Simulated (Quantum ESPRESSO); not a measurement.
# Germanium: the gap against the share of exact exchange, part 3 of 3

How does the gap of Germanium depend on the share of exact exchange in a hybrid functional?

Quantum ESPRESSO 7.5; DFT PBE, scalar-relativistic, plane waves, PseudoDojo norm-conserving pseudopotentials, table sr-pbe-0.4.1-standard (the session's first sound run).

So far. Step 7 (Hybrid run, α = 0.2): At α = 0.2 the gap is 0.979 eV, +251 meV from α = 0.15.

## Step 8: Hybrid run, α = 0.25

Level of this step: DFT PBE0-type hybrid, scalar-relativistic, plane waves, PseudoDojo norm-conserving pseudopotentials, table sr-pbe-0.4.1-standard (Quantum ESPRESSO).

The geometry of step 7 again, with the exact exchange changed.

scf.in

```
&control
   calculation = 'scf'
   prefix = 'x'
   outdir = './tmp'
   pseudo_dir = './pseudo'
   tprnfor = .false.
   tstress = .false.
/
&system
   ibrav = 0
   nat = 2
   ntyp = 1
   ecutwfc = 78.0
   input_dft = 'pbe0'
   occupations = 'smearing'
   smearing = 'gaussian'
   degauss = 0.001
   nqx1 = 6
   nqx2 = 6
   nqx3 = 6
   ecutfock = 117
   exx_fraction = 0.25
/
&electrons
   conv_thr = 1.0d-08
   mixing_beta = 0.7
   electron_maxstep = 100
/
ATOMIC_SPECIES
 Ge     72.6300  Ge.upf
CELL_PARAMETERS angstrom
     0.000000000    2.828910000    2.828910000
     2.828910000    0.000000000    2.828910000
     2.828910000    2.828910000    0.000000000
ATOMIC_POSITIONS crystal
 Ge     0.500000000   0.500000000   0.500000000
 Ge     0.750000000   0.750000000   0.750000000
K_POINTS automatic
 6 6 6 0 0 0
```

The run is started by

```sh
> OMP_NUM_THREADS=1 mpirun -n 8 pw.x -nk 8 -in scf.in > scf.out
```

The program printed:

```text
[banner, memory and clock lines left out]
Program PWSCF v.7.5

     IMPORTANT: XC functional enforced from input :
     Exchange-correlation= PBE0
                           (   6   4   8   4   0   0   0)
     EXX-fraction              =        0.25
     Any further DFT definition will be discarded
     Please, verify this is what you really want

     EXX fraction changed:   0.25
     Message from routine setup :
[...]
convergence has been achieved in   1 iterations

     Using ACE for calculation of exact exchange
     ACE projected onto    18 (nbndproj) and applied to    18 (nbnd) bands

!!   total energy              =    -344.16620616 Ry
     Harris-Foulkes estimate   =    -344.16620616 Ry
     est. exchange err (dexx)  =          9.5E-10 Ry
     - averaged Fock potential =      14.99513336 Ry
     + Fock energy (ACE)       =      -7.49757347 Ry

     EXX self-consistency reached

     XML data file, charge density, pseudopotentials, collected wavefunctions
[key lines of the parts left out:]
the Fermi energy is     9.8169 ev
```

Run time: 7.3 min. Hardware: 8 MPI ranks of Arm Neoverse V2, shared host; peak memory 2 GiB.

At α = 0.25 the gap is 1.239 eV, +260 meV from α = 0.2.

## Step 9: Hybrid run, α = 0.3

The geometry of step 8 again, with the exact exchange changed.

Edit scf.in of step 8 so:

```diff
@@ -21,3 +21,3 @@
    ecutfock = 117
-   exx_fraction = 0.25
+   exx_fraction = 0.3
 /
```

The program printed:

```text
[banner, memory and clock lines left out]
Program PWSCF v.7.5

     IMPORTANT: XC functional enforced from input :
     Exchange-correlation= PBE0
                           (   6   4   8   4   0   0   0)
     EXX-fraction              =        0.25
     Any further DFT definition will be discarded
     Please, verify this is what you really want

     EXX fraction changed:   0.30
     Message from routine setup :
[...]
convergence has been achieved in   1 iterations

     Using ACE for calculation of exact exchange
     ACE projected onto    18 (nbndproj) and applied to    18 (nbnd) bands

!!   total energy              =    -341.55102087 Ry
     Harris-Foulkes estimate   =    -341.55102087 Ry
     est. exchange err (dexx)  =          4.7E-09 Ry
     - averaged Fock potential =      17.97620925 Ry
     + Fock energy (ACE)       =      -8.98811954 Ry

     EXX self-consistency reached

     XML data file, charge density, pseudopotentials, collected wavefunctions
[key lines of the parts left out:]
the Fermi energy is     8.7115 ev
```

It took 7.6 min on 8 MPI ranks; peak memory 2 GiB; 61 min of CPU time.

At α = 0.3 the gap is 1.507 eV, +268 meV from α = 0.25.

## Step 10: Hybrid run, α = 0.35

Against step 9, at the same geometry, the exact exchange changes.

Edit scf.in of step 9 so:

```diff
@@ -21,3 +21,3 @@
    ecutfock = 117
-   exx_fraction = 0.3
+   exx_fraction = 0.35
 /
```

The program printed:

```text
[banner, memory and clock lines left out]
Program PWSCF v.7.5

     IMPORTANT: XC functional enforced from input :
     Exchange-correlation= PBE0
                           (   6   4   8   4   0   0   0)
     EXX-fraction              =        0.25
     Any further DFT definition will be discarded
     Please, verify this is what you really want

     EXX fraction changed:   0.35
     Message from routine setup :
[...]
convergence has been achieved in   1 iterations

     Using ACE for calculation of exact exchange
     ACE projected onto    18 (nbndproj) and applied to    18 (nbnd) bands

!!   total energy              =    -338.93838984 Ry
     Harris-Foulkes estimate   =    -338.93838984 Ry
     est. exchange err (dexx)  =          1.0E-09 Ry
     - averaged Fock potential =      20.95125550 Ry
     + Fock energy (ACE)       =     -10.47563565 Ry

     EXX self-consistency reached

     XML data file, charge density, pseudopotentials, collected wavefunctions
[key lines of the parts left out:]
the Fermi energy is     8.7662 ev
```

Elapsed: 8.8 min, on 8 MPI ranks; peak memory 2 GiB; 70 min of CPU time.

At α = 0.35 the gap is 1.783 eV, +276 meV from α = 0.3.

## Step 11: Hybrid run, α = 0.4

Against step 10, at the same geometry, the exact exchange changes.

Edit scf.in of step 10 so:

```diff
@@ -21,3 +21,3 @@
    ecutfock = 117
-   exx_fraction = 0.35
+   exx_fraction = 0.4
 /
```

The program printed:

```text
[banner, memory and clock lines left out]
Program PWSCF v.7.5

     IMPORTANT: XC functional enforced from input :
     Exchange-correlation= PBE0
                           (   6   4   8   4   0   0   0)
     EXX-fraction              =        0.25
     Any further DFT definition will be discarded
     Please, verify this is what you really want

     EXX fraction changed:   0.40
     Message from routine setup :
[...]
convergence has been achieved in   1 iterations

     Using ACE for calculation of exact exchange
     ACE projected onto    18 (nbndproj) and applied to    18 (nbnd) bands

!!   total energy              =    -336.32832151 Ry
     Harris-Foulkes estimate   =    -336.32832151 Ry
     est. exchange err (dexx)  =          4.0E-09 Ry
     - averaged Fock potential =      23.92016783 Ry
     + Fock energy (ACE)       =     -11.96010120 Ry

     EXX self-consistency reached

     XML data file, charge density, pseudopotentials, collected wavefunctions
[key lines of the parts left out:]
the Fermi energy is     8.8197 ev
```

Wall time 9 min (8 MPI ranks); peak memory 2 GiB.

At α = 0.4 the gap is 2.067 eV, +284 meV from α = 0.35.

## Step 12: Hybrid run, α = 0.45

The geometry of step 11 again, with the exact exchange changed.

Edit scf.in of step 11 so:

```diff
@@ -21,3 +21,3 @@
    ecutfock = 117
-   exx_fraction = 0.4
+   exx_fraction = 0.45
 /
```

The program printed:

```text
[banner, memory and clock lines left out]
Program PWSCF v.7.5

     IMPORTANT: XC functional enforced from input :
     Exchange-correlation= PBE0
                           (   6   4   8   4   0   0   0)
     EXX-fraction              =        0.25
     Any further DFT definition will be discarded
     Please, verify this is what you really want

     EXX fraction changed:   0.45
     Message from routine setup :
[...]
convergence has been achieved in   1 iterations

     Using ACE for calculation of exact exchange
     ACE projected onto    18 (nbndproj) and applied to    18 (nbnd) bands

!!   total energy              =    -333.72082452 Ry
     Harris-Foulkes estimate   =    -333.72082452 Ry
     est. exchange err (dexx)  =          6.3E-10 Ry
     - averaged Fock potential =      26.88299997 Ry
     + Fock energy (ACE)       =     -13.44150158 Ry

     EXX self-consistency reached

     XML data file, charge density, pseudopotentials, collected wavefunctions
[key lines of the parts left out:]
the Fermi energy is     8.8727 ev
```

The job ended after 9.8 min (8 MPI ranks; peak memory 2 GiB).

At α = 0.45 the gap is 2.359 eV, +292 meV from α = 0.4.

## Step 13: Results

```
α = 0.01 : gap 0.076 eV
α = 0.05 : gap 0.255 eV
α = 0.1  : gap 0.487 eV
α = 0.15 : gap 0.729 eV
α = 0.2  : gap 0.979 eV
α = 0.25 : gap 1.239 eV
α = 0.3  : gap 1.507 eV
α = 0.35 : gap 1.783 eV
α = 0.4  : gap 2.067 eV
α = 0.45 : gap 2.359 eV
```

The gap grows almost linearly with the share α of exact exchange: E_g = -0.02 eV + 5.19 eV · α, with a largest miss of 49 meV. A measured value of 0.807 eV (direct gap E0 (Gamma7c-Gamma8v); arxiv:2109.02782) is met at α ≈ 0.17. That share also absorbs what the calculation lacks: zero-point and thermal shifts, excitons and spin–orbit coupling. The exchange is unscreened, so its long-range part is mixed in too and converges slowly with the mesh. The gap is read on the 6×6×6 mesh, with exchange summed on 6×6×6 points; an extremum off the mesh would lower it, and a coarse exchange sum shifts gap and slope. Total energies of these runs are not comparable with the semilocal one. The pseudopotentials and their core corrections were made with PBE. Spin–orbit coupling is left out.

[Launcher and loader lines and one remark on files are left out of these logs.]

[Logs are printed without paths, hosts, clocks, repeated set-up lines and the standing remarks that a program may print on its own settings, such as how far it seeks lower states.]

[Hosts, paths, dates, database ids (printed as entryN), source tags and the programs' standing remarks are cut or masked in the printed files.]
